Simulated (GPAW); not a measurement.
## Energy-loss spectra of NaScSe2 at finite momentum

Aim: the loss function of NaScSe2 against energy and momentum transfer, as electron energy-loss or inelastic X-ray scattering sees it.

Calculated with GPAW 26.7.0; DFT, LDA, plane-wave PAW (GPAW data sets), scalar-relativistic, RPA, finite momentum transfer.

## Step 1: Starting point

The structure is trigonal, space group R-3m (No. 166). The conventional cell has a = 3.919 Å, b = 3.919 Å, c = 20.708 Å, α = 90.00°, β = 90.00°, γ = 120.00°. Nearest to Se lie 3 Sc at 2.72 Å and 3 Na at 2.98 Å. Nearest to Sc lie 6 Se at 2.72 Å. Nearest to Na lie 6 Se at 2.98 Å. Farther neighbours and most contacts between anions are not listed.

Structure file:

```cif
data_structure
_symmetry_space_group_name_H-M 'R-3m:H'
_symmetry_Int_Tables_number 166
_cell_length_a 3.9191
_cell_length_b 3.9191
_cell_length_c 20.7080
_cell_angle_alpha 90.000
_cell_angle_beta 90.000
_cell_angle_gamma 120.000
_cell_volume 275.45
loop_
_atom_site_label
_atom_site_type_symbol
_atom_site_symmetry_multiplicity
_atom_site_Wyckoff_symbol
_atom_site_fract_x
_atom_site_fract_y
_atom_site_fract_z
_atom_site_occupancy
Se1 Se 6 c 0.00000 0.00000 0.76042 1
Sc1 Sc 3 b 0.66667 0.33333 0.83333 1
Na1 Na 3 a 0.00000 0.00000 0.00000 1
```

## Step 2: Ground state

The self-consistent density comes first; it also tells whether there is a gap, which decides the occupations and the need for a Drude term.

This step: DFT, LDA, plane-wave PAW (GPAW data sets), scalar-relativistic, ground state (GPAW 26.7.0).

File gs.py:

```python
from ase import Atoms
from ase.dft.bandgap import bandgap
from gpaw import GPAW, PW, FermiDirac

atoms = Atoms(['Se', 'Se', 'Sc', 'Na'],
              cell=[[1.959549965388, 1.131346700007, 6.902670000000],
                    [-1.959549965388, 1.131346700007, 6.902670000000],
                    [0.000000000000, -2.262693400014, 6.902670000000]],
              scaled_positions=[[0.760420000000, 0.760420000000, 0.760420000000],
                                [0.239580000000, 0.239580000000, 0.239580000000],
                                [0.500000000000, 0.500000000000, 0.500000000000],
                                [0.000000000000, 0.000000000000, 0.000000000000]],
              pbc=[True, True, True])
atoms.calc = GPAW(mode=PW(400), xc='LDA', kpts={'size': (7, 7, 7), 'gamma': True},
                  occupations=FermiDirac(0.05), maxiter=150, txt='gs.txt')
print('energy (eV)', atoms.get_potential_energy())
print('Fermi level (eV)', atoms.calc.get_fermi_level())
print('valence electrons', atoms.calc.get_number_of_electrons())
print('gap (eV)', bandgap(atoms.calc, output=None)[0])
print('direct gap (eV)', bandgap(atoms.calc, direct=True, output=None)[0])
atoms.calc.write('gs.gpw')
```

Run with:

```
$ OMP_NUM_THREADS=1 python gs.py
```

Numbers of over 12 decimals in the logs are rounded to 6 here.

The program printed:

```text
__  _  _
 | _ |_)|_||  |
 |__||  | ||/\| - 26.7.0

Versions:
  Python: 3.12.14
  ASE:    3.29.0
  Numpy:  2.5.5
  Scipy:  1.18.1
  Libxc:  7.0.0

Input parameters:
  mode=PW(ecut=400.0),
  kpts=MonkhorstPack(size=(7, 7, 7), gamma=True),
  maxiter=150,
  occupations=Occupations(name='fermi-dirac', width=0.05, fixmagmom=False),
  xc=XC(name='LDA')

Diagonalizing LCAO Hamiltonian
Converting LCAO to pw mode

       Se

[...]
|         20 |         7.906 |     0.000 |
|         21 |         8.647 |     0.000 |

Gap: 1.178 eV
Transition (v -> c):
  (s=0, k=0, n=14, [0.00, 0.00, 0.00]) -> (s=0, k=39, n=15, [0.43, 0.43, -0.14])
Direct/indirect transitions are different
Direct gap: 1.821 eV
Transition at: (s=0, k=0, n=14, [0.00, 0.00, 0.00])

--- standard output ---
energy (eV) -21.403551
Fermi level (eV) 4.558835
valence electrons 30.0
gap (eV) 1.178255
direct gap (eV) 1.820960
[key lines of the parts left out:]
Converged in 11 steps
Free energy:     -21.403552
dipole moment: (-0.000000, -0.000000, -19.505103)  # |e|*Ang
```

Wall time 97 s (1 thread of Arm Neoverse V1, shared host); peak memory 0.23 GiB.

This step gave:

- energy: -21.40 eV
- Fermi energy: 4.559 eV
- gap on the k-mesh: 1.178 eV
- direct gap on the mesh: 1.821 eV
- electrons: 30

There is a gap, 1.18 eV on this mesh (points off the mesh can give less).

## Step 3: Bands for the response

The response needs many more empty bands than the density does.

This step: DFT, LDA, plane-wave PAW (GPAW data sets), scalar-relativistic, bands at fixed density (GPAW 26.7.0).

File nscf.py:

```python
from ase.dft.bandgap import bandgap
from gpaw import GPAW, FermiDirac

calc = GPAW('gs.gpw').fixed_density(kpts={'size': (10, 10, 10), 'gamma': True}, nbands=65, convergence={'bands': 59},
                                    occupations=FermiDirac(0.001), txt='nscf.txt')
print('gap (eV)', bandgap(calc, output=None)[0])
print('direct gap (eV)', bandgap(calc, direct=True, output=None)[0])
print('top band over the Fermi level (eV)', min(calc.get_eigenvalues(kpt=k)[58] for k in range(len(calc.get_ibz_k_points()))) - calc.get_fermi_level())
calc.write('full.gpw', mode='all')
```

Run with:

```
$ OMP_NUM_THREADS=1 python nscf.py
```

The program printed:

```text
Diagonalizing LCAO Hamiltonian
Converting LCAO to pw mode
convergence criteria:
- Maximum integral of absolute [eigenst]ate change: 4e-08 eV^2 / valence electron
maximum number of iterations: 150

SCF iterations
|iter     |      energy | eigst |  dens |
|iter:   1||             | +3.72 |       |
|iter:   2||             | +2.43 |       |
|iter:   3||             | +1.50 |       |
[...]
|iter:  15||             | -6.65 |       |
|iter:  16||             | -7.03 |       |
|iter:  17||             | -7.45c|       |
SCF steps: 17
  __  _  _
 | _ |_)|_||  |
 |__||  | ||/\| - 26.7.0

Versions:
  Python: 3.12.14
  ASE:    3.29.0
  Numpy:  2.5.5
  Scipy:  1.18.1
  Libxc:  7.0.0

Input parameters:
  mode=PW(ecut=400.0),
  convergence={'bands': 59},
  gpts=array([35, 35, 35]),
  kpts=MonkhorstPack(size=(10, 10, 10), gamma=True),
  maxiter=150,
  nbands=65,
  occupations=Occupations(name='fermi-dirac', width=0.001, fixmagmom=False),
  parallel={},
  xc=XC(name='LDA')

--- standard output ---
gap (eV) 1.150973
direct gap (eV) 1.820960
top band over the Fermi level (eV) 27.140690
```

It took 17 min on 1 thread; peak memory 0.46 GiB.

Read-outs, printed or worked out from the files:

* gap on the k-mesh: 1.151 eV

## Step 4: Loss at finite momentum

The inverse dielectric function at finite momentum is what electrons and inelastic X-rays measure.

This step: DFT, LDA, plane-wave PAW (GPAW data sets), scalar-relativistic, RPA, finite momentum transfer (GPAW 26.7.0).

File eels.py:

```python
import numpy as np
from gpaw.response.df import DielectricFunction

df = DielectricFunction('full.gpw', frequencies={'type': 'nonlinear', 'domega0': 0.03, 'omega2': 8},
                        ecut=80,
                        eta=0.1,
                        nbands=59,
                        txt='df.txt')
for i, q_c in enumerate([[0.1000000000, 0.1000000000, 0.1000000000], [0.2000000000, 0.2000000000, 0.2000000000], [0.4000000000, 0.4000000000, 0.4000000000], [0.5000000000, 0.5000000000, 0.5000000000]]):
    df.get_eels_spectrum(xc='RPA', q_c=np.array(q_c), filename=f'eels_{i}.csv')
```

Run with:

```
$ OMP_NUM_THREADS=1 python eels.py
```

The program printed:

```text
Using integrator: PointIntegrator
NonLinearFrequencyDescriptor(from 0.000 to 80.325 eV, 520 points)
Nonperiodic BCs:  [False False False]
Using integrator: PointIntegrator
NonLinearFrequencyDescriptor(from 0.000 to 80.325 eV, 520 points)
Nonperiodic BCs:  [False False False]

Calculating chi0 body with:
    Ground state adapter containing:
    Number of spins: 1
    Number of kpoints: 1000
    Number of irreducible kpoints: 116
    Number of completely occupied states: 15
    Number of partially occupied states: 15

    Linear response parametrization:
    q_c: [0.1, 0.1, 0.1]
    Number of frequency points: 520
    Planewave cutoff: 80.0
    Number of bands: 59
    Number of planewaves: 145
    Broadening (eta): 0.1

Integrating chi0 body.

Symmetries of q_c:
    Direct symmetries (Uq -> q): 6
    Indirect symmetries (TUq -> q): 0
In total 6 allowed symmetries.

220 groups of equivalent kpoints. 78.0% reduction.

Integral kind: spectral function
```

It took 8.4 min on 1 thread; peak memory 0.85 GiB.

This step gave:

- centre of weight of the strongest loss peak in the window: 17.74 eV

The momentum lies along (0.00, 0.00, 1.00); shown as far as the bands summed reach, 27 eV. Table of loss function −Im 1/ε(q,E) by energy loss; read off at these points:

```csv
energy loss (eV),q = 0.09 Å⁻¹,q = 0.18 Å⁻¹,q = 0.36 Å⁻¹,q = 0.46 Å⁻¹
0.0,0,0,0,0
1.0,0.00161,0.00155,0.00139,0.00130
2.0,0.00682,0.00701,0.00693,0.00634
3.0,0.0785,0.0753,0.0526,0.0410
4.0,0.0718,0.0685,0.0621,0.0604
5.0,0.0928,0.0952,0.0940,0.0883
6.0,0.148,0.145,0.138,0.137
7.0,0.136,0.144,0.155,0.158
8.0,0.231,0.232,0.242,0.238
9.0,0.460,0.464,0.415,0.373
9.5,0.615,0.562,0.469,0.438
10.0,0.481,0.479,0.460,0.427
11.0,0.580,0.564,0.500,0.474
12.0,0.566,0.571,0.571,0.561
13.0,0.747,0.743,0.727,0.682
14.0,0.865,0.847,0.785,0.743
15.0,1.22,1.18,1.01,0.930
16.0,1.41,1.37,1.22,1.11
16.4,1.54,1.48,1.29,1.20
17.0,1.35,1.35,1.35,1.28
18.0,1.43,1.43,1.41,1.35
18.4,1.63,1.64,1.62,1.58
18.5,1.60,1.62,1.67,1.60
19.0,1.37,1.38,1.36,1.36
20.0,1.26,1.28,1.28,1.30
21.0,1.03,1.06,1.10,1.13
22.0,0.765,0.786,0.900,0.966
23.0,0.638,0.645,0.690,0.730
24.0,0.529,0.531,0.564,0.580
25.0,0.428,0.441,0.483,0.494
26.0,0.402,0.407,0.451,0.467
27.0,0.368,0.363,0.388,0.404
```

## Step 5: What came out

```json
{
  "centre of weight of the strongest loss peak in the window (loss at finite momentum, q = 0.09 per Å)": "17.7 eV"
}
```

**Reading.** At q = 0.09 Å⁻¹ the loss function has distinct maxima near 9.6 eV, 16.4 eV and 18.4 eV. Loss at finite momentum: the centre of weight of the main loss peak, taken over the points above half height, moves from 17.7 eV at q = 0.09 Å⁻¹ to 18.5 eV at 0.46 Å⁻¹. Heights and fine structure depend on the k-mesh and the broadening typed. The window ends at 27 eV, and stronger loss can lie above it. Excitons are missing, and the LDA gap sets the onset of loss too low as a rule.

[Machine, clock and banner lines and Python warnings are left out of the logs.]

[Logs are printed without paths, hosts, clocks, repeated set-up lines and the standing remarks that a program may print on its own settings, such as how far it seeks lower states.]

[Hosts, paths, dates, database ids (printed as entryN), source tags and the programs' standing remarks are cut or masked in the printed files.]
